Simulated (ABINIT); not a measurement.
# KI (Pm-3m): G0W0 in ABINIT against the screening cutoff in the self-energy

Aim: move the screening cutoff in the self-energy of a G0W0 run on KI (Pm-3m) over a wide range.

Calculated with ABINIT 10.8.3; LDA and many-body steps on it, plane waves.

Report form: the programs' logs are mostly left out.

**1. The structure**

Symmetry: Pm-3m, No. 221, cubic system. Conventional cell: a = 4.291 Å, b = 4.291 Å, c = 4.291 Å, α = 90.00°, β = 90.00°, γ = 90.00°. Nearest to K lie 8 I at 3.72 Å. Nearest to I lie 8 K at 3.72 Å. Farther neighbours and most contacts between anions are not listed.

Structure file:

```cif
data_structure
_symmetry_space_group_name_H-M 'Pm-3m'
_symmetry_Int_Tables_number 221
_cell_length_a 4.2912
_cell_length_b 4.2912
_cell_length_c 4.2912
_cell_angle_alpha 90.000
_cell_angle_beta 90.000
_cell_angle_gamma 90.000
_cell_volume 79.02
loop_
_atom_site_label
_atom_site_type_symbol
_atom_site_symmetry_multiplicity
_atom_site_Wyckoff_symbol
_atom_site_fract_x
_atom_site_fract_y
_atom_site_fract_z
_atom_site_occupancy
K1 K 1 a 0.00000 0.00000 0.00000 1
I1 I 1 b 0.50000 0.50000 0.50000 1
```

The cell and positions are those that the Materials Project relaxed with its own functionals (PBE, PBE+U or r2SCAN), kept fixed. This is not the form that KI usually takes at ambient conditions. Spin-orbit coupling is left out unless a step names it.

**2. Screening, 2×2×2 mesh, 136 bands, screening to 176.9 eV**

This step: ABINIT 10.8.3; RPA screening on LDA, plane waves, norm-conserving pseudopotentials.

The RPA dielectric matrix is built and inverted for each q.

run.abi

```
acell 3*1.0 Angstrom
rprim 
  4.291196660000 0.000000000000 0.000000000000
  0.000000000000 4.291196660000 0.000000000000
  0.000000000000 0.000000000000 4.291196660000
ntypat 2
znucl 19 53
natom 2
typat 1 2
xred 
  0.000000000000 0.000000000000 0.000000000000
  0.500000000000 0.500000000000 0.500000000000
pp_dirpath "pseudos"
pseudos "K.upf, I.upf"
ecut 32
ngkpt 2 2 2
nshiftk 1
shiftk 0 0 0
kptopt 1
chksymbreak 0
istwfk *1
occopt 1
irdwfk 1
optdriver 3
nband 136
ecuteps 6.5
inclvkb 2
awtr 1
symchi 1
indata_prefix "in"
outdata_prefix "out"
tmpdata_prefix "tmp"
```

The run is started by

```
OMP_NUM_THREADS=1 mpirun -n 4 abinit run.abi > log
```

The job ended after 7.8 s (4 MPI ranks of Arm Neoverse V1, shared host; peak memory 0.67 GiB; 31 s of CPU time).

This step gave:

```yaml
eps_infinity_with_local_fields_on_this_mesh_along_the_program_s_q_direction: 4.805
the_same_without_local_fields: 5.749
plasma_frequency: 16.71 eV
plane_waves_in_the_screening_matrix: 437
```

Local fields lower ε∞ by 16 %. On a Γ-centred mesh this coarse the value itself is usually too large, while a short band sum pulls it down.

**3. 0.7 Ha**

This step: G0W0 on LDA, plane waves, norm-conserving pseudopotentials.

Changes to run.abi since step 2:

```diff
@@ -23,8 +23,17 @@
 irdwfk 1
-optdriver 3
+optdriver 4
 nband 136
-ecuteps 6.5
-inclvkb 2
-awtr 1
-symchi 1
+gwcalctyp 0
+ecutsigx 32
+symsigma 1
+nkptgw 2
+kptgw 
+  0.5000000000 0.5000000000 0.0000000000
+  0.0000000000 0.0000000000 0.0000000000
+bdgw 
+  6 10
+  6 11
+ecuteps 0.7
+irdscr 1
+ppmodel 1
 indata_prefix "in"
```

Wall time 3.2 s (4 MPI ranks); peak memory 0.53 GiB.

This step gave:

| Property | Result |
| --- | --- |
| G0W0 gap on the points computed | 4.721 eV |
| starting gap on the mesh | 2.984 eV |
| k of the valence top | 0.5, 0.5, 0 |
| k of the conduction bottom | 0, 0, 0 |
| Z at the valence top | 0.826 |
| Z at the conduction bottom | 0.837 |
| least direct G0W0 gap on the computed points | 5.145 eV |

**4. 1.3 Ha**

Changes to run.abi since step 3:

```diff
@@ -35,3 +35,3 @@
   6 11
-ecuteps 0.7
+ecuteps 1.3
 irdscr 1
```

The job ended after 3.2 s (4 MPI ranks; peak memory 0.54 GiB; 12 s of CPU time).

This step gave:

```
G0W0 gap on the points computed              : 4.664 eV
starting gap on the mesh                     : 2.984 eV
k of the valence top                         : 0.5, 0.5, 0
k of the conduction bottom                   : 0, 0, 0
Z at the valence top                         : 0.816
Z at the conduction bottom                   : 0.833
least direct G0W0 gap on the computed points : 5.086 eV
```

**5. 2.3 Ha**

The self-energy is evaluated for the states that the input lists, and the levels follow from it, in one-shot runs by the linearised quasiparticle equation.

Changes to run.abi since step 4:

```diff
@@ -35,3 +35,3 @@
   6 11
-ecuteps 1.3
+ecuteps 2.3
 irdscr 1
```

Wall time 3.7 s (4 MPI ranks); peak memory 0.53 GiB.

This step gave:

```yaml
g0w0_gap_on_the_points_computed: 4.817 eV
starting_gap_on_the_mesh: 2.984 eV
k_of_the_valence_top: 0.5, 0.5, 0
k_of_the_conduction_bottom: 0, 0, 0
least_direct_g0w0_gap_on_the_computed_points: 5.219 eV
```

The gap on the mesh goes from 2.98 eV to 4.82 eV, a correction of +1.83 eV.

**6. 3.2 Ha**

Changes to run.abi since step 5:

```diff
@@ -35,3 +35,3 @@
   6 11
-ecuteps 2.3
+ecuteps 3.2
 irdscr 1
```

It took 5.1 s on 4 MPI ranks; peak memory 0.56 GiB.

Numbers from this step:

* G0W0 gap on the points computed: 4.938 eV
* starting gap on the mesh: 2.984 eV
* k of the valence top: 0.5, 0.5, 0
* k of the conduction bottom: 0, 0, 0
* least direct G0W0 gap on the computed points: 5.333 eV

Against the run before, the gap moves by +0.121 eV.

**7. 4.9 Ha**

Changes to run.abi since step 6:

```diff
@@ -35,3 +35,3 @@
   6 11
-ecuteps 3.2
+ecuteps 4.9
 irdscr 1
```

It took 8.9 s on 4 MPI ranks; peak memory 0.69 GiB; 35 s of CPU time.

This step gave:

* G0W0 gap on the points computed: 5.007 eV
* starting gap on the mesh: 2.984 eV
* k of the valence top: 0.5, 0.5, 0
* k of the conduction bottom: 0, 0, 0
* least direct G0W0 gap on the computed points: 5.398 eV

Against the run before, the gap moves by +0.069 eV.

**8. 6.5 Ha**

Changes to run.abi since step 7:

```diff
@@ -35,3 +35,3 @@
   6 11
-ecuteps 4.9
+ecuteps 6.5
 irdscr 1
```

The job ended after 19 s (4 MPI ranks; peak memory 0.85 GiB; 77 s of CPU time).

This step gave:

* G0W0 gap on the points computed: 5.019 eV
* starting gap on the mesh: 2.984 eV
* k of the valence top: 0.5, 0.5, 0
* k of the conduction bottom: 0, 0, 0
* least direct G0W0 gap on the computed points: 5.41 eV

Against the run before, the gap moves by +0.012 eV.

**9. Side by side**

Times are wall times on 4 MPI ranks of Arm Neoverse V1, shared host, good to a factor of about two. A run's time includes the screening step that it read.

```
   run   mesh  bands  screening cutoff (eV)  DFT gap (eV)  gap on the mesh (eV)  direct (eV)  ε∞ used  time
0.7 Ha  2×2×2    136                     19         2.984                 4.721        5.145     4.81  11 s
1.3 Ha  2×2×2    136                   35.4         2.984                 4.664        5.086     4.81  11 s
2.3 Ha  2×2×2    136                   62.6         2.984                 4.817        5.219     4.81  11 s
3.2 Ha  2×2×2    136                   87.1         2.984                 4.938        5.333     4.81  13 s
4.9 Ha  2×2×2    136                  133.3         2.984                 5.007        5.398     4.81  17 s
6.5 Ha  2×2×2    136                  176.9         2.984                 5.019        5.410     4.81  27 s
```

**10. Results**

```yaml
0p7_ha: 4.721 eV
1p3_ha: 4.664 eV
2p3_ha: 4.817 eV
3p2_ha: 4.938 eV
4p9_ha: 5.007 eV
6p5_ha: 5.019 eV
known_limits: not at the basis limit; no spin-orbit coupling; coarse k mesh
```

The setting moved: screening cutoff in the self-energy. From 0.7 Ha to 6.5 Ha the gap moves by +0.30 eV, for 2.5 times the time, not steadily: it passes through 4.66 eV. The last step still moves it by +0.012 eV. Bands and screening cutoff are coupled, so a series along one setting does not show full convergence. Bands and cutoff are finite, so the gap is not at the basis limit. The miss can reach some tenths of an eV and take either sign; the mesh is an error of its own. In the G0W0 runs levels were corrected at 2 k points alone, so a gap called «on the mesh» is the least over those, and an edge elsewhere would be missed. The 2×2×2 mesh is coarse for this cell, which bears on the long-range parts of exchange and screening. The many-body steps are scalar-relativistic: spin-orbit coupling is not in them.

[Paths, hosts, dates, memory and timing lines, banners, echoed tables and standing remarks are left out of the program output.]

[Logs are printed without paths, hosts, clocks, repeated set-up lines and the standing remarks that a program may print on its own settings, such as how far it seeks lower states.]

[Runs of the session that timed out or met a known fault of the program may be left out.]

[Hosts, paths, dates, database ids (printed as entryN), source tags and the programs' standing remarks are cut or masked in the printed files.]

[G0W0 gaps are taken among the corrected bands and points alone; a level outside them can change the order at an edge.]

[Where the unnamed code stands beside ABINIT at settings called matched, ABINIT's density can come from a denser mesh and the files from another edition; pairs whose starting gaps differed by over 0.03 eV were left out, so agreement reads better than it is.]
